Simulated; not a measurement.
Entries from a set of simulations; values are calculated unless marked as measured.

```yaml
crystal:
  lattice:
    - [4.2082101568, 4.2082101568, 0.0]
    - [4.2082101568, 0.0, 4.2082101568]
    - [4.2082101568, 0.0, -4.2082101568]
  atoms:
    - { symbol: Rb, position: [0.0, 0.0, 0.0] }
    - { symbol: Rb, position: [0.0, 0.5, 0.5] }
    - { symbol: Mn, position: [0.5, 0.25, 0.75], spin: 4.51 }
    - { symbol: Mn, position: [0.5, 0.75, 0.25], spin: -4.51 }
    - { symbol: F, position: [-8.0e-10, 0.5000000004, 4.0e-10] }
    - { symbol: F, position: [8.0e-10, -4.0e-10, 0.4999999996] }
    - { symbol: F, position: [0.5, -4.0e-10, 4.0e-10] }
    - { symbol: F, position: [0.5, 0.5000000004, 0.4999999996] }
    - { symbol: F, position: [0.5, -4.0e-10, 0.4999999996] }
    - { symbol: F, position: [0.5, 0.5000000004, 4.0e-10] }
kpoints:
  mp_grid: { grid: [8, 8, 8] }
hamiltonian:
  xc: pbesol
  pseudopotentials: { kind: paw, paw: { folder: soft_1 }, xc_functional: pbe }
scf:
  occupations: { method: gaussian, width: 0.02 }
output:
  eigenvalues: true
  populations: true
magnetization:
  spin_polarized: true
phonons:
  method: dfpt
  dielectric: true
  rigid_motions: translations
# title: RbMnF3 (Pm-3m): phonons and vibrational spectra
# method: DFT PBEsol, scalar-relativistic, plane waves, PAW; PAW set soft_1
# program: unnamed code
# settings: cutoff 420 eV, 8×8×8 k-mesh, Gaussian occupations, smearing width 0.02 eV, collinear spin, PAW set soft 1, starting moments 0 0 4.51 -4.51 0 0 0 0 0 0 μB
# cost: 1 run, 32 min in all on 4 threads of Arm Neoverse V1, shared host (the runs of this entry)
# notes: The run is spin-polarised, with a total moment of 0.00 μB a cell (absolute 9.43). The magnetic order is imposed (antiferromagnetic, q = (0.5, 0.5, 0.5), in the reciprocal basis of the primitive cell) and the runs use its cell of 10 atoms, a multiple of the chemical cell, so that Γ here also holds zone-boundary modes of the chemical cell; it can lower the symmetry of the database entry. The magnetic state is the one that the run reached from its starting moments; a lower one was not ruled out. In this run the field response is not settled by the k meshes in reach, so its dielectric tensor, Born charges and longitudinal modes are rough. The PAW files were made for PBE and serve the other functionals too. These are harmonic frequencies at zero temperature: anharmonic shifts, linewidths and thermal expansion are left out.
# space group (within 0.01 Å): Pm-3m
# volume per atom: 14.9 Å³
# gap on the k-mesh: 2.62 eV
# highest optical mode at the zone centre (no LO-TO term): 461 cm⁻¹
# top of the zone-centre spectrum with the field: 461 cm⁻¹
# lowest optical zone-centre mode: 82.4 cm⁻¹
# mean high-frequency dielectric constant: 2.80
# mean static dielectric constant: 9.70
# largest Born charge (third of the trace): 2.48 e
# imaginary modes at Γ (the only wavevector solved): none
# net magnetic moment of the cell as run: 0 μB
```

[Logs are printed without paths, hosts, clocks, repeated set-up lines and the standing remarks that a program may print on its own settings, such as how far it seeks lower states.]

[Hosts, paths, dates, database ids (printed as entryN), source tags and the programs' standing remarks are cut or masked in the printed files.]
